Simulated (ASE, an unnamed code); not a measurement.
# Relaxing fluorite-type ScH2, an end member of the LuH2–ScH2 series (96 atoms), part 2 of 2

Aim: bring fluorite-type ScH2, an end member of the LuH2–ScH2 series (96 atoms) to a nearby minimum of the energy and see what moves.

unnamed code; Kohn-Sham DFT, PBE, PAW (set soft_2), plane waves.

So far. Step 2 (Relaxation): The relaxation changed the energy by -3.32 meV/atom, and atoms moved by 0.033 Å r.m.s., 0.061 Å at most.

### 4. Single point at the relaxed geometry

The electronic structure is read at the final geometry, in a run of its own.

Input file input.yaml:

```yaml
crystal:
  lattice:
    - [9.5664, 0.0, 0.0]
    - [0.0, 9.5664, 0.0]
    - [0.0, 0.0, 9.5664]
  atoms:
    - { symbol: Sc, position: [0.99972, 0.00033, 0.99943] }
    - { symbol: H, position: [0.12478, 0.12532, 0.12447] }
    - { symbol: H, position: [0.37492, 0.37545, 0.37451] }
    - { symbol: Sc, position: [0.99993, 0.25037, 0.24963] }
    [... 86 atom lines left out ...]
    - { symbol: Sc, position: [0.75009, 0.50035, 0.74963] }
    - { symbol: H, position: [0.87487, 0.62542, 0.87456] }
    - { symbol: H, position: [0.62486, 0.87524, 0.6245] }
    - { symbol: Sc, position: [0.74973, 0.75023, 0.49958] }
    - { symbol: H, position: [0.87479, 0.87523, 0.62445] }
    - { symbol: H, position: [0.62483, 0.62529, 0.87447] }
kpoints:
  mp_grid: { grid: [2, 2, 2] }
hamiltonian:
  xc: pbe
scf:
  occupations: { method: gaussian, width: 0.025 }
output:
  forces: true
  stress: true
  populations: true
  dos:
    method: { smearing: { sigma: 0.08 } }
    de: 0.1
    projected: { site_lists: { H: [H], Sc: [Sc] } }
  eigenvalues: true
  write_density: true
  write_potential: true
  volumetric_format: npy
```

The run is started by

```
> dft run input.yaml --threads 4 --pin off --max-ram 8192MiB --backend cpu --events-out ev --progress --plain --runs-dir out
```

Numbers of over 12 decimals in the logs are rounded to 6 here.

Log:

```text
[...]
Crystal: 96 atoms, lattice volume = 875.479 Å³
Basis set: ecut = 420 eV, 17071 PW (Γ), exchange–correlation on 128×128×128 points (8 copies of the dense FFT grid, shifted against one another)
Bands: 304, of which v1, the nominal top of the filled ones, is band 208 counted from 1 (207 counted from 0)
Symmetry: 1 space group operations
[...]
k-points: 8
[...]
SCF iter   1: F=—  HF=-69426.919160 eV  |F-HF|=—  |Δ(HF+E_count)|=         —  Δρ=7.29e-4  dr2=3.82e-3  ethr=1.77e-3  ⟨swp⟩=4.5  Hψ=8696  notcnv=0  defer=106
[...]
SCF iter   6: F=-69426.919506 eV  HF=-69426.919506 eV  |F-HF|=9.90e-9  |Δ(HF+E_count)|=   1.35e-7  Δρ=2.68e-6  dr2=5.22e-8  ethr=2.40e-11  ⟨swp⟩=11.1  Hψ=14466  notcnv=0
SCF 1 converged in 6 iterations: F = -69426.919506 eV  dr2 = 5.22e-8
[...]
SCF converged after 6 iterations
Free energy (F): -69426.919506 eV
[...]
Internal energy: -69426.885903 eV  (E = F + TS)
E sigma→0 (E₀):  -69426.902705 eV
Entropy (-TS):   -0.033603 eV (-0.350 meV/atom)
Fermi energy:    9.067029 eV
[...]
--- Forces (eV/Å), atoms counted from 1 ---
  atom   1  Sc     0.00583894     0.00287942     0.00571841
  atom   2  H      0.00177043     0.00108872     0.00020280
  atom   3  H      0.00009251    -0.00370139     0.00079529
  atom   4  Sc    -0.00068014    -0.00551338    -0.00049548
  atom   5  H     -0.00070675    -0.00355313     0.00430079
  atom   6  H     -0.00126162     0.00085884    -0.00113640
  atom   7  Sc     0.00364999    -0.00187581    -0.00499342
  atom   8  H      0.00349484    -0.00009088     0.00275931
  atom   9  H     -0.00025187    -0.00150794    -0.00481289
  atom  10  Sc    -0.00206373    -0.00439435     0.00378802
  atom  11  H     -0.00258742    -0.00081321     0.00024760
  atom  12  H     -0.00172973    -0.00618528    -0.00017830
  atom  13  Sc     0.00022316    -0.00224663    -0.00779246
  atom  14  H      0.00310632     0.00250668     0.00267061
[...]
atom  95  H      0.00154534     0.00099570     0.00219006
  atom  96  H      0.00158411     0.00068056    -0.00005065
  max |Σ_I F_I| component: 2.36e-6 eV/Å
--- Stress (GPa, compression-positive) ---
       -0.636047       0.003840       0.000263
        0.003840      -0.635929       0.003846
        0.000263       0.003846      -0.635993
  P = ⅓ Tr σ = -0.6360 GPa (-6.360 kbar)
--- Band table (eV; the first three rows and the last of 8) ---
[...]
--- Löwdin populations: 96 sites ---
  site symbol       q [e]
     0     Sc     10.4096
     1      H      1.2650
     2      H      1.2650
[...]
95      H      1.2648
  spilling = 0.004665 (of n_electrons = 416.000000)
```

Wall time 81 s (4 threads of Arm Neoverse V2, shared host); peak memory 5.6 GiB.

Read from the output:

| Quantity | Value |
| --- | --- |
| free energy | -69426.9195 eV |
| free energy per atom | -723.1971 eV/atom |
| SCF cycles | 6 |
| pressure | -0.636 GPa |
| r.m.s. force component | 0.00326 eV/Å |
| longest force | 0.01342 eV/Å |
| Fermi energy | 9.067 eV |
| levels partly filled by over 2 per cent | 24 |
| spilling of the projection | 0.004665 |

Löwdin charges by element (they lack the spilled electrons, 0.020 e an atom on average):

| element | coordination | atoms | mean charge (e) | spread | least | most |
| --- | --- | --- | --- | --- | --- | --- |
| H | all | 64 | -0.265 | 1.0e-4 | -0.265 | -0.265 |
| Sc | all | 32 | 0.590 | 2.0e-4 | 0.59 | 0.591 |

Density of states as counts of states in windows of 0.5 eV (from the Fermi level), total and the larger projections:

```csv
from (eV),to (eV),total,Sc d,H s,Sc s
-10,-9,0.0,0.0,0.0,0.0
-9,-8.5,0.3,0.0,0.1,0.2
-8.5,-8,3.0,0.0,1.4,1.6
-8,-7.5,3.4,0.1,1.7,1.6
-7.5,-7,1.7,0.0,0.9,0.7
-7,-6.5,11.8,0.9,6.6,3.9
-6.5,-6,7.8,1.7,4.4,1.5
-6,-5.5,3.7,0.8,2.2,0.6
-5.5,-5,23.8,5.8,14.9,2.5
-5,-4.5,13.3,5.0,8.1,0.1
-4.5,-4,37.7,11.4,25.3,0.1
-4,-3.5,11.9,5.0,6.7,0.1
-3.5,-3,2.8,1.3,1.4,0.0
-3,-2.5,2.0,0.9,1.1,0.0
-2.5,-2,3.0,1.3,1.6,0.0
-2,-1.5,2.3,1.3,0.8,0.1
-1.5,-1,5.1,4.6,0.0,0.3
-1,-0.5,9.3,8.4,0.3,0.2
-0.5,0,17.5,16.1,0.2,0.2
0,0.5,4.3,3.7,0.3,0.1
0.5,1,18.7,17.6,0.1,0.3
1,1.5,26.2,25.8,0.0,0.0
1.5,2,20.9,20.2,0.1,0.2
```

The curve was stored every 0.100 eV, coarse against its broadening of 0.08 eV, so these counts are rough.

The stored curve holds about 160 of the 416 electrons; the rest, give or take the few that broadening carries across the Fermi level, lie in deeper levels below its range.

The levels nearest the highest filled one (over half full), pooled over k-points and spins:

```
level less the highest filled one (eV)  occupation
                               -0.0016        1.47
                               -5.0e-4        1.43
                               -5.0e-4        1.43
                               -4.0e-4        1.42
                                     0        1.41
                                     0        1.41
                                 0.214           0
                                 0.334           0
                                 0.335           0
                                 0.335           0
                                 0.335           0
                                 0.335           0
```

Valence density in the ac plane at fractional y = 0.125, with atoms of H within 0.2 Å of it. It is the smooth field of the valence electrons, not physical close to the nuclei.

Values in e/Å³, 13 rows by 16 columns, each cell a mean:
```
0.1 0.2 0.3 0.2 0.1 0.2 0.3 0.2 0.1 0.2 0.3 0.2 0.1 0.2 0.3 0.2
0.2 0.7 1.0 0.2 0.2 0.7 1.0 0.2 0.2 0.7 1.0 0.2 0.2 0.7 1.0 0.2
0.1 0.2 0.3 0.2 0.1 0.2 0.3 0.2 0.1 0.2 0.3 0.2 0.1 0.2 0.3 0.2
0.1 0.2 0.2 0.1 0.1 0.2 0.2 0.1 0.1 0.2 0.2 0.1 0.1 0.2 0.2 0.1
0.2 0.6 0.9 0.2 0.2 0.6 0.9 0.2 0.2 0.6 0.9 0.2 0.2 0.6 0.9 0.2
0.1 0.4 0.5 0.2 0.1 0.4 0.5 0.2 0.1 0.4 0.5 0.2 0.1 0.4 0.5 0.2
0.1 0.2 0.2 0.1 0.1 0.2 0.2 0.1 0.1 0.2 0.2 0.1 0.1 0.2 0.2 0.1
0.2 0.5 0.7 0.2 0.2 0.5 0.7 0.2 0.2 0.5 0.7 0.2 0.2 0.5 0.7 0.2
0.2 0.5 0.7 0.2 0.2 0.5 0.7 0.2 0.2 0.5 0.7 0.2 0.2 0.5 0.7 0.2
0.1 0.2 0.2 0.1 0.1 0.2 0.2 0.1 0.1 0.2 0.2 0.1 0.1 0.2 0.2 0.1
0.1 0.4 0.5 0.2 0.1 0.4 0.5 0.2 0.1 0.4 0.5 0.2 0.1 0.4 0.5 0.2
0.2 0.6 0.9 0.2 0.2 0.6 0.9 0.2 0.2 0.6 0.9 0.2 0.2 0.6 0.9 0.2
0.1 0.2 0.2 0.1 0.1 0.2 0.2 0.1 0.1 0.2 0.2 0.1 0.1 0.2 0.2 0.1
```
Columns run along a (9.6 Å), rows up along c (9.6 Å). Atoms in or near the plane, at fractional coordinates: H at (0.12, 0.12), H at (0.37, 0.12), H at (0.37, 0.37), H at (0.12, 0.37), H at (0.12, 0.62), H at (0.37, 0.62), H at (0.37, 0.87), H at (0.12, 0.87), H at (0.62, 0.12), H at (0.87, 0.12), H at (0.87, 0.37), H at (0.62, 0.37), H at (0.62, 0.62), H at (0.87, 0.62) and more.

Electrostatic potential energy in the ac plane at fractional y = 0.125, with atoms of H within 0.2 Å of it. With pseudopotentials it is smooth inside the atoms' cores, unlike the true potential.

Ten even steps from '_' (-31 eV) to '@' (10 eV), each cell a mean:
```
@@@@@@@@@@@@@@@@@@@@@@@@@@@@@@@@@@@@@@@@@@@@@@@@@@@@@@
@@@@@@%%@@@@@@@@@@@@%%@@@@@@@@@@@@%%@@@@@@@@@@%%%%@@@@
@@@@**__==@@@@@@@@==__**@@@@@@@@::__%%@@@@@@%%__::%%@@
@@@@%%--**@@@@@@@@**--##@@@@@@@@++==@@@@@@@@@@==++@@@@
@@@@@@@@@@@@@@@@@@@@@@@@@@@@@@@@@@@@@@@@@@@@@@@@@@@@@@
@@@@@@@@@@@@@@@@@@@@@@@@@@@@@@@@@@@@@@@@@@@@@@@@@@@@@@
@@@@@@@@@@@@@@@@@@@@@@@@@@@@@@@@@@@@@@@@@@@@@@@@@@@@@@
@@@@@@%%@@@@@@@@@@@@%%@@@@@@@@@@%%%%@@@@@@@@@@%%%%@@@@
@@@@**__==@@@@@@@@==__**@@@@@@@@::__%%@@@@@@%%__::%%@@
@@@@%%--**@@@@@@@@##--##@@@@@@@@++==@@@@@@@@@@==++@@@@
@@@@@@@@@@@@@@@@@@@@@@@@@@@@@@@@@@@@@@@@@@@@@@@@@@@@@@
@@@@@@@@@@@@@@@@@@@@@@@@@@@@@@@@@@@@@@@@@@@@@@@@@@@@@@
@@@@@@@@@@@@@@@@@@@@@@@@@@@@@@@@@@@@@@@@@@@@@@@@@@@@@@
@@@@@@%%@@@@@@@@@@@@%%@@@@@@@@@@%%%%@@@@@@@@@@%%%%@@@@
@@@@**__==@@@@@@@@==__**@@@@@@@@::__%%@@@@@@%%__::%%@@
@@@@%%--**@@@@@@@@**--##@@@@@@@@++==@@@@@@@@@@==++@@@@
@@@@@@@@@@@@@@@@@@@@@@@@@@@@@@@@@@@@@@@@@@@@@@@@@@@@@@
@@@@@@@@@@@@@@@@@@@@@@@@@@@@@@@@@@@@@@@@@@@@@@@@@@@@@@
@@@@@@@@@@@@@@@@@@@@@@@@@@@@@@@@@@@@@@@@@@@@@@@@@@@@@@
@@@@@@%%@@@@@@@@@@@@%%@@@@@@@@@@@@%%@@@@@@@@@@%%%%@@@@
@@@@**__==@@@@@@@@==__**@@@@@@@@::__%%@@@@@@%%__::%%@@
@@@@%%--**@@@@@@@@##--##@@@@@@@@++==@@@@@@@@@@==++@@@@
@@@@@@@@@@@@@@@@@@@@@@@@@@@@@@@@@@@@@@@@@@@@@@@@@@@@@@
@@@@@@@@@@@@@@@@@@@@@@@@@@@@@@@@@@@@@@@@@@@@@@@@@@@@@@
```
Columns run along a (9.6 Å; values clipped at the 3rd and 97th percentile), rows up along c (9.6 Å). Atoms in or near the plane, at fractional coordinates: H at (0.12, 0.12), H at (0.37, 0.12), H at (0.37, 0.37), H at (0.12, 0.37), H at (0.12, 0.62), H at (0.37, 0.62), H at (0.37, 0.87), H at (0.12, 0.87), H at (0.62, 0.12), H at (0.87, 0.12), H at (0.87, 0.37), H at (0.62, 0.37), H at (0.62, 0.62), H at (0.87, 0.62) and more.

Mean Löwdin charges: H -0.26, Sc +0.59 e (they miss 0.47 % of the electrons, so they add up to more than the cell's charge). Within 0.4 eV of the Fermi level the largest share is Sc d (96 % of the projected weight).

The surroundings of Sc73, picked at random, nearest first, numbered as they follow in the input and with coordinates relative to it.

```
atom      x      y      z  distance (Å)  bonds  Löwdin charge (e)
Sc73   0.00   0.00   0.00          0.00      8               0.59
 H15  -1.20  -1.19  -1.19          2.07      4              -0.26
 H96   1.19   1.20  -1.19          2.07      4              -0.26
 H65   1.20  -1.19  -1.20          2.07      4              -0.26
 H11  -1.20  -1.19   1.20          2.07      4              -0.26
 H44  -1.20   1.20  -1.19          2.07      4              -0.26
 H30  -1.20   1.19   1.20          2.07      4              -0.27
 H57   1.19  -1.20   1.20          2.07      4              -0.27
 H74   1.19   1.20   1.20          2.07      4              -0.27
```

The column of bonds counts only the pairs H-Sc within 2.48 Å; other neighbours, such as metal atoms beside each other in a compound, aren't counted, and periodic images can show an atom twice.

### 5. Results

| Quantity | Value |
| --- | --- |
| energy change in the relaxation | -3.321 meV/atom |
| r.m.s. displacement | 0.033 Å |
| largest displacement | 0.061 Å |
| free energy per atom | -723.1971 eV/atom |
| density | 2.851 g/cm³ |
| pressure | -0.636 GPa |
| r.m.s. force component | 0.00326 eV/Å |
| wall time of the 2 DFT runs | 3.1 min |

In words: Relaxation lowers the energy by 3.32 meV/atom and moves atoms by 0.033 Å r.m.s. By the final cutoffs no bond was broken or made. The r.m.s. move is of the size of the random displacements put into the start (0.035 Å r.m.s. in three dimensions). From the first step to the last the energy fell by 0.319 eV, and the largest move was 0.06 Å (Sc94, with 1 other atom within 2 % of it). With the cutoffs above, all H atoms have 4 and all Sc atoms have 8 bonded neighbours. Levels near the Fermi energy are neither full nor empty under the smearing, so no gap is quoted.

[Logs are printed without paths, hosts, clocks, repeated set-up lines and the standing remarks that a program may print on its own settings, such as how far it seeks lower states.]

[Hosts, paths, dates, database ids (printed as entryN), source tags and the programs' standing remarks are cut or masked in the printed files.]
